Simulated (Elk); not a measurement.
# Electronic structure of magnetic BaFeO3

Aim: the bands and densities of states of BaFeO3 in the lowest state of several starts.

Method: PBE with U = 4.50 eV on Fe d; all-electron APW+lo, Dirac cores, scalar-relativistic bands, in Elk 11.2.3 (patched build).

The database entry behind the starting cell differs from later determinations by our own check (an axis about 1.3 % long against later determinations), so it need not match the best structure at ambient conditions.

## Step 1: The starting structure

Symmetry: Pm-3m, No. 221, cubic system. The conventional cell has a = 4.020 Å, b = 4.020 Å, c = 4.020 Å, α = 90.00°, β = 90.00°, γ = 90.00°. Nearest to Ba lie 12 O at 2.84 Å. Fe has 6 O at 2.01 Å nearest. O has 2 Fe at 2.01 Å and 4 Ba at 2.84 Å nearest. Farther neighbours and most contacts between anions are not listed.

## Step 2: Ground-state run

Bands and densities of states are read from a converged potential, so the magnetic state comes first.

This is the lowest of the starts that converged (ferro +).

The last three numbers of an atom's line are a seed field in its sphere. It points against the wanted moment and shrinks by the factor reducebf each loop.

elk.in reads:

```
tasks
  0
  33
  73

xctype
  20

rgkmax
  7.0

nempty
  12

swidth
  0.003675

reducebf
  0.6

epsengy
  1e-05

maxscl
  100

lmaxi
  3

spinpol
  .true.

sppath
  './'

avec
  7.59669902100 0.00000000000 0.00000000000
  0.00000000000 7.59669902100 0.00000000000
  0.00000000000 0.00000000000 7.59669902100

atoms
  3
  'Ba.in'
  1
  0.0000000000 0.0000000000 0.0000000000   0.000000 0.000000 0.000000
  'Fe.in'
  1
  0.5000000000 0.5000000000 0.5000000000   0.000000 0.000000 -0.400000
  'O.in'
  3
  0.5000000000 0.5000000000 0.0000000000   0.000000 0.000000 0.000000
  0.0000000000 0.5000000000 0.5000000000   0.000000 0.000000 0.000000
  0.5000000000 0.0000000000 0.5000000000   0.000000 0.000000 0.000000

ngridk
  8 8 8

dft+u
  1 1
  2 2 0.165372 0.000000

plot3d
  0 0 0
  1 0 0
  0 1 0
  0 0 1
  21 21 21
```

The run is started by

```
> OMP_NUM_THREADS=2 elk
```

Numbers of over 12 decimals in the logs are rounded to 6 here.

The program printed:

```text
Warning(gndstate): forces or DFT+U at lmaxo under 8 : 6
  [figures from our tests cut]: type lmaxo 8 and lmaxapw 10

--- INFO.OUT ---
┌─────────────────────────┐
│ Elk code version 11.2.3 │
└─────────────────────────┘

All units are atomic (Hartree, Bohr, etc.)

┌─────────────────────────────────────────────────┐
│ Ground-state run starting from atomic densities │
└─────────────────────────────────────────────────┘

Lattice vectors :
   7.596699021       0.000000000       0.000000000
   0.000000000       7.596699021       0.000000000
   0.000000000       0.000000000       7.596699021

Species : 1 (Ba)
 parameters loaded from : Ba.in
 name : barium
 nuclear charge    :   -56.00000000
 electronic charge :    56.00000000
 atomic mass :    250331.8071
 muffin-tin radius :    2.800000000
 number of radial points in muffin-tin :   1393
 inner part over the whole radius :   0.9950032293E-02
 number on inner part of muffin-tin    :    996
 approximate nuclear radius :   0.9171481901E-04
 number of mesh points to nuclear radius :    504
 atomic positions (lattice), magnetic fields (Cartesian) :
  1 :   0.00000000  0.00000000  0.00000000    0.00000000  0.00000000  0.00000000

Species : 2 (Fe)
 parameters loaded from : Fe.in
 name : iron
 nuclear charge    :   -26.00000000
 electronic charge :    26.00000000
 atomic mass :    101799.2075
 muffin-tin radius :    2.141914006
 number of radial points in muffin-tin :    993
 inner part over the whole radius :   0.9919286542E-02
 number on inner part of muffin-tin    :    698
 approximate nuclear radius :   0.7160107270E-04
 number of mesh points to nuclear radius :    334
 atomic positions (lattice), magnetic fields (Cartesian) :
  1 :   0.50000000  0.50000000  0.50000000    0.00000000  0.00000000 -0.40000000

Species : 3 (O)
 parameters loaded from : O.in
 name : oxygen
 nuclear charge    :   -8.000000000
 electronic charge :    8.000000000
 atomic mass :    29165.12205
 muffin-tin radius :    1.606435505
 number of radial points in muffin-tin :    593
 inner part over the whole radius :   0.9821042156E-02
 number on inner part of muffin-tin    :    406
 approximate nuclear radius :   0.5115538663E-04
 number of mesh points to nuclear radius :    174
 atomic positions (lattice), magnetic fields (Cartesian) :
  1 :   0.50000000  0.50000000  0.00000000    0.00000000  0.00000000  0.00000000
  2 :   0.00000000  0.50000000  0.50000000    0.00000000  0.00000000  0.00000000
  3 :   0.50000000  0.00000000  0.50000000    0.00000000  0.00000000  0.00000000

Total number of atoms per unit cell :    5
Total muffin-tin volume :    185.2095994
 ratio of muffin-tin to unit cell volume :   0.4224630518

Spin treatment :
 spin-polarised
 global magnetic field (Cartesian) :    0.000000000       0.000000000       0.000000000
 collinear magnetisation in z-direction

Number of Bravais lattice symmetries :   48
Number of crystal symmetries         :   48
Crystal has inversion symmetry
Real symmetric eigensolver will be used

k-point grid :      8     8     8
k-point offset :    0.000000000       0.000000000       0.000000000
k-point set is reduced with full crystal symmetry group
Total number of k-points :       35

Muffin-tin radius times maximum |G+k| :    7.000000000
 using average radius
Maximum |G+k| for APW functions       :    3.585617181
Maximum (1/2)|G+k|²                   :    6.428325284
Maximum |G| for potential and density :    12.00000000
Constant for pseudocharge density :    8
 order of it for each species :   15  15  15
 order of it for pair densities of each species (exact exchange by exxq0 0: 15) :   15  12   5
Radial integration step length :    1

G-vector grid sizes :     30    30    30
Number of G-vectors :    12893

Maximum angular momentum used for
 APW functions            :    8
 outer part of muffin-tin :    6
 inner part of muffin-tin :    3

Number of empty states         :     60
Total number of valence states :    176
Total number of core states    :     52

Third-order local-orbitals added for an l without core states : T
Total number of local-orbitals :     65

Exchange-correlation functional :     20     0     0
 Perdew-Burke-Ernzerhof, Phys. Rev. Lett. 77, 3865 (1996)
 gradient requirement :    1
 generalised gradient approximation (GGA)

DFT+U calculation
 fully localised limit (FLL)
 see Phys. Rev. B 52, R5467 (1995)
 species : 2 (Fe), l = 2, U =   0.16537200, J =   0.00000000

Smearing type :    3
 Fermi-Dirac
Smearing width :   0.3675000000E-02
Effective electronic temperature (K) :    1160.473216

Mixing type :    3
 Broyden mixing, J. Phys. A: Math. Gen. 17, L317 (1984)

Kohn-Sham potential initialised from atomic data

┌──────────────────────────────┐
│ Self-consistent loop started │
└──────────────────────────────┘

┌─────────────────┐
│ Loop number : 1 │
└─────────────────┘

Energies :
 Fermi                       :     0.144488
 sum of occupied eigenvalues :     -5867.5857962135
 electron kinetic            :      10197.273055438
 core electron kinetic       :      9748.5345414961
 Coulomb                     :     -19556.087594041
 Coulomb potential           :     -15703.196388811
 nuclear-nuclear             :     -1027.0915150280
 electron-nuclear            :     -21375.624064898
 Hartree                     :      2846.6279858853
 Madelung                    :     -11704.489399635
 xc potential                :     -361.47397380722
 xc effective B-field        :    -0.280686
 external B-field            :      0.000000
 exchange                    :     -274.71311709198
 correlation                 :     -5.050374
 DFT+U                       :     0.273693
 electron entropic           :    -0.11104204827008E-02
 total energy                :     -9638.3054471637
 (external B-field energy excluded from total)

Density of states at Fermi energy :    22.90981731
 (states/Hartree/unit cell)

Estimated indirect band gap :   0.4988254094E-02
 from k-point 4 to k-point 5
Estimated direct band gap   :   0.8423235833E-02
 at k-point 4

Charges :
 core                        :    52.00000000
 valence                     :    54.00000000
 interstitial                :    6.612918609
 muffin-tins (core leakage)
  species : 1 (Ba)
   atom 1                    :    53.61487241     (  0.5191472809E-05)
  species : 2 (Fe)
   atom 1                    :    22.87697495     ( -0.2192826773E-06)
  species : 3 (O)
   atom 1                    :    7.631744674     ( -0.1720431793E-06)
   atom 2                    :    7.631744674     ( -0.1720431793E-06)
   atom 3                    :    7.631744674     ( -0.1720431793E-06)
 total in muffin-tins        :    99.38708139
 total calculated charge     :    105.9995308
 total charge                :    106.0000000
 error                       :   0.4692139107E-03

Moments :
 interstitial                :   0.2158895074
 muffin-tins
  species : 1 (Ba)
   atom 1                    :   0.7748227476E-02
  species : 2 (Fe)
   atom 1                    :    3.575529055
  species : 3 (O)
   atom 1                    :   0.4994234767E-01
   atom 2                    :   0.4994234767E-01
   atom 3                    :   0.4994234767E-01
 total in muffin-tins        :    3.733104325
 total moment                :    3.948993833

[... earlier loops left out ...]

┌──────────────────┐
│ Loop number : 26 │
└──────────────────┘

Energies :
 Fermi                       :     0.236952
 sum of occupied eigenvalues :     -5853.9809729462
 electron kinetic            :      10203.376936394
 core electron kinetic       :      9748.0219705195
 Coulomb                     :     -19561.741768793
 Coulomb potential           :     -15692.669348327
 nuclear-nuclear             :     -1027.0915150280
 electron-nuclear            :     -21397.101501274
 Hartree                     :      2862.4512475088
 Madelung                    :     -11715.407094629
 xc potential                :     -364.35930285071
 xc effective B-field        :    -0.329258
 external B-field            :      0.000000
 exchange                    :     -274.88839384624
 correlation                 :     -5.072150
 DFT+U                       :     0.371432
 electron entropic           :    -0.23873984709420E-02
 total energy                :     -9637.9563313201
 (external B-field energy excluded from total)

Density of states at Fermi energy :    52.29094312
 (states/Hartree/unit cell)

Estimated indirect band gap :   0.7427662095E-03
 from k-point 27 to k-point 15
Estimated direct band gap   :   0.2809607138E-02
 at k-point 31

Charges :
 core                        :    52.00000000
 valence                     :    54.00000000
 interstitial                :    6.833045428
 muffin-tins (core leakage)
  species : 1 (Ba)
   atom 1                    :    53.77059900     (  0.5081637298E-05)
  species : 2 (Fe)
   atom 1                    :    24.05515094     ( -0.2192829154E-06)
  species : 3 (O)
   atom 1                    :    7.113734877     ( -0.1693276759E-06)
   atom 2                    :    7.113734877     ( -0.1693276759E-06)
   atom 3                    :    7.113734877     ( -0.1693276759E-06)
 total in muffin-tins        :    99.16695457
 total calculated charge     :    105.9996942
 total charge                :    106.0000000
 error                       :   0.3058302323E-03

Moments :
 interstitial                :   0.1187798085
 muffin-tins
  species : 1 (Ba)
   atom 1                    :   0.7519855718E-02
  species : 2 (Fe)
   atom 1                    :    3.916335768
  species : 3 (O)
   atom 1                    :   0.6280307873E-01
   atom 2                    :   0.6280307873E-01
   atom 3                    :   0.6280307873E-01
 total in muffin-tins        :    4.112264860
 total moment                :    4.231044668

┌──────────────────────────────┐
│ Self-consistent loop stopped │
└──────────────────────────────┘

Warning : forces or DFT+U at lmaxo under 8 : 6

Wrote STATE.OUT
```

Run time: 25 min. Hardware: 2 threads of Arm Neoverse N1, shared host; peak memory 0.32 GiB.

Spin moment in the muffin-tin sphere by atom:

```tsv
atom	spin moment in the muffin-tin sphere (μB)
Ba1	0.01
Fe2	3.92
O3	0.06
O4	0.06
O5	0.06
```

Numbers from this step:

| Property | Result |
| --- | --- |
| density of states at the Fermi level | 1.922 states/eV/cell |
| moment between the spheres | 0.1188 μB |
| magnetization | 4.231 μB |
| final state | ferromagnetic |

## Step 3: Levels along a path and on the mesh

The potential is kept. Point names follow a standard table for this cell's lattice and can differ from other conventions. The density of states is interpolated from the levels on the mesh (so its value at the Fermi level can differ from the smeared one of the ground-state run), and the bands are solved anew along a path of special points.

Changes to elk.in since step 2:

```diff
@@ -1,5 +1,5 @@
 tasks
-  0
-  33
-  73
+  10
+  20
+  15
 
@@ -47,3 +47,3 @@
   1
-  0.5000000000 0.5000000000 0.5000000000   0.000000 0.000000 -0.400000
+  0.5000000000 0.5000000000 0.5000000000   0.000000 0.000000 -0.000400
   'O.in'
@@ -61,7 +61,14 @@
 
-plot3d
-  0 0 0
-  1 0 0
-  0 1 0
-  0 0 1
-  21 21 21
+wplot
+  300 60 1
+  -0.35000 0.25000
+
+plot1d
+  7 84
+  0.00000000 0.00000000 0.00000000
+  0.00000000 0.50000000 0.00000000
+  0.50000000 0.50000000 0.00000000
+  0.00000000 0.00000000 0.00000000
+  0.50000000 0.50000000 0.50000000
+  0.00000000 0.50000000 0.00000000
+  0.50000000 0.50000000 0.50000000
```

The run is started by

```
> OMP_NUM_THREADS=2 elk
```

The program printed:

```text
┌─────────────────────────────────┐
│ Elk code version 11.2.3 started │
└─────────────────────────────────┘

Info(readinput): the functional depends on the density's gradient
 muffin-tin radial points multiplied by    2.00000
 (not where nrmtscf is given)

┌───────────────────┐
│ Current task : 10 │
└───────────────────┘
Info(checkmt): changed muffin-tin radius of species 2 (Fe) from   2.4000 to   2.1419
Info(checkmt): changed muffin-tin radius of species 3 (O) from   1.8000 to   1.6064

Info(writedos):
 Total density of states written to TDOS.OUT

 Partial density of states written to PDOS_Sss_Aaaaa.OUT
 for all species and atoms

 Spin-quantisation axis :    0.000000000       0.000000000       1.000000000

 Eigenvalues of a random matrix symmetrised with the site
 symmetries in the Yₗₘ basis written to ELMIREP.OUT for all
 species and atoms. Degenerate eigenvalues correspond to
 irreducible representations of each site symmetry group

 Interstitial density of states written to IDOS.OUT

 Fermi energy is at zero in plots

 DOS units are states/Hartree/unit cell

┌───────────────────┐
│ Current task : 20 │
└───────────────────┘

Info(bandstr):
 Band structure plot written to BAND.OUT

 Fermi energy is at zero in plot

 Vertex location lines written to BANDLINES.OUT

┌───────────────────┐
│ Current task : 15 │
└───────────────────┘

Info(writelsj):
 muffin-tin L, S and J expectation values written to LSJ.OUT

┌──────────────────┐
│ Elk code stopped │
└──────────────────┘
```

It took 7.7 min on 2 threads; peak memory 0.51 GiB; 15 min of CPU time.

Electronic bands along the path, in eV, zero at the Fermi level; # counts the bands kept:

```tsv
point	up #11	up #12	up #13	up #14	down #6	down #7	down #8	down #9
Γ	-1.22	-0.33	-0.33	-0.33	-1.01	-0.21	-0.20	-0.20
0.55 of the way	-1.22	-0.87	-0.54	-0.54	-1.43	-1.31	-0.63	-0.63
X	-1.02	-1.02	-0.81	-0.81	-1.61	-1.61	-0.91	-0.91
0.55 of the way	-1.23	-1.20	-0.49	0.59	-1.69	-1.21	-1.04	-0.35
M	-1.04	-1.04	-0.22	1.33	-2.38	-0.82	-0.82	0.01
halfway	-1.35	-0.98	-0.73	0.20	-1.46	-1.09	-0.91	-0.43
Γ	-1.22	-0.33	-0.33	-0.33	-1.01	-0.21	-0.20	-0.20
halfway	-1.32	-0.73	0.09	0.10	-2.10	-0.65	-0.65	-0.51
R	-0.18	-0.18	1.33	1.34	-2.13	0.05	0.05	0.05
halfway	-0.74	-0.49	-0.09	0.59	-2.00	-0.82	-0.54	-0.40
X	-1.02	-1.02	-0.81	-0.81	-1.61	-1.61	-0.91	-0.91
0.47 of the way	-0.78	-0.53	-0.20	0.50	-1.95	-0.87	-0.60	-0.48
R	-0.18	-0.18	1.33	1.34	-2.13	0.05	0.05	0.05
```

The density of states has structure finer than the step of the table below, so its rows give means over 0.5 eV, whole bins alone (the curve runs from -9.52 to 6.75 eV). Peaks (eV: height): up -9.47: 4.41, -6.42: 11.6, -2.01: 2.94, -1.36: 7.18; down -9.47: 4.78, -3.43: 6.17, -2.12: 4.59, 2.39: 5.77; Ba1 p up -9.47: 3.79; Ba1 p down -9.47: 4.14; Fe2 d up -6.42: 9.94.

The density of states by energy, zero at the Fermi level; means over each step; 7 of 8 lines; values in states/eV/cell:

```tsv
energy (eV)	up	down	Ba1 p up	Ba1 p down	Fe2 d up	Fe2 d down	O3 p up
-8.0	0	0	0	0	0	0	0
-7.5	0.298	0	6.0e-4	0	0.215	0	0.0175
-7.0	1.89	0	0.0138	0	1.32	0	0.106
-6.5	6.58	0	0.140	0	5.51	0	0.112
-6.0	0.721	0.00593	0.00553	0	0.496	9.2e-6	0.0357
-5.5	0.609	0.198	0.00265	5.8e-5	0.358	0.00275	0.0387
-5.0	0.312	0.719	3.8e-4	2.1e-4	0.0910	0.0407	0.0359
-4.5	0.347	0.748	6.3e-4	0.00260	0.0296	0.0659	0.0548
-4.0	0.528	0.368	0.00333	0.00506	0.0346	0.0520	0.0891
-3.5	0.874	3.88	0.0145	0.0458	0.0442	0.605	0.154
-3.0	0.595	1.08	0.00714	0.0247	0.114	0.0968	0.0893
-2.5	0.603	0.768	0.00911	0.0261	0.111	0.0830	0.0927
-2.0	1.94	2.81	0.0275	0.142	0.228	0.327	0.340
-1.5	4.11	1.39	0.119	0.0199	0.272	0.0884	0.820
-1.0	3.57	2.92	0.0971	0.0609	0.171	0.0878	0.769
-0.5	2.62	2.46	0.0348	0.0527	0.0897	0.0662	0.623
0.0	1.10	0.658	0.00933	0.00213	0.142	0.00217	0.243
0.5	0.669	0	0.00162	0	0.151	0	0.136
1.0	0.586	0.00463	1.9e-4	0	0.157	0.00394	0.116
1.5	0.0395	0.792	0	2.8e-4	0.0112	0.652	0.00837
2.0	0	2.59	0	0.00229	0	2.11	0
2.5	0	4.07	0	0.00802	0	3.22	0
3.0	0	0.701	0	6.3e-4	0	0.523	0
3.5	0	0.695	0	1.3e-4	0	0.489	0
4.0	0	0.613	0	5.0e-5	0	0.415	0
4.5	0	0.524	0	0	0	0.346	0
5.0	2.1e-5	0.0102	0	0	0	0.00667	0
5.5	0.0454	0.0343	7.2e-5	4.7e-5	0	1.3e-5	2.9e-4
6.0	0.167	0.153	5.1e-4	4.4e-4	9.5e-5	3.2e-4	0.00221
```

## Step 4: Results

```
state          : ferromagnetic
largest moment : 3.92 μB
```

Right at the Fermi level (the table gives means over its steps) the density of states is 1.0 states/eV a cell for spin up and 0.62 for spin down. Within the window shown, the centres of the Fe2 d states of the two spins lie 7.3 eV apart, a rough measure of the splitting of the spins, to which the U adds. The state is the lowest of the starts that converged; no opposed start was among them. These are Kohn–Sham levels without spin–orbit coupling. The net moment is no whole number, as in a metal, where a U can create or inflate moments that the crystal lacks. With a GGA and lmaxo under 10 this build's totals carry angular errors that reach some ten meV an atom in oxides, so smaller differences are in doubt.

[Logs and program files are shortened in this print: banners, set-up blocks, solver, clock and traceback lines can be left out without a mark of their own.]

[Logs are printed without paths, hosts, clocks, repeated set-up lines and the standing remarks that a program may print on its own settings, such as how far it seeks lower states.]

[Hosts, paths, dates, database ids (printed as entryN), source tags and the programs' standing remarks are cut or masked in the printed files.]

[Where a cell is said to come from a database of computed structures, the database is the Materials Project.]
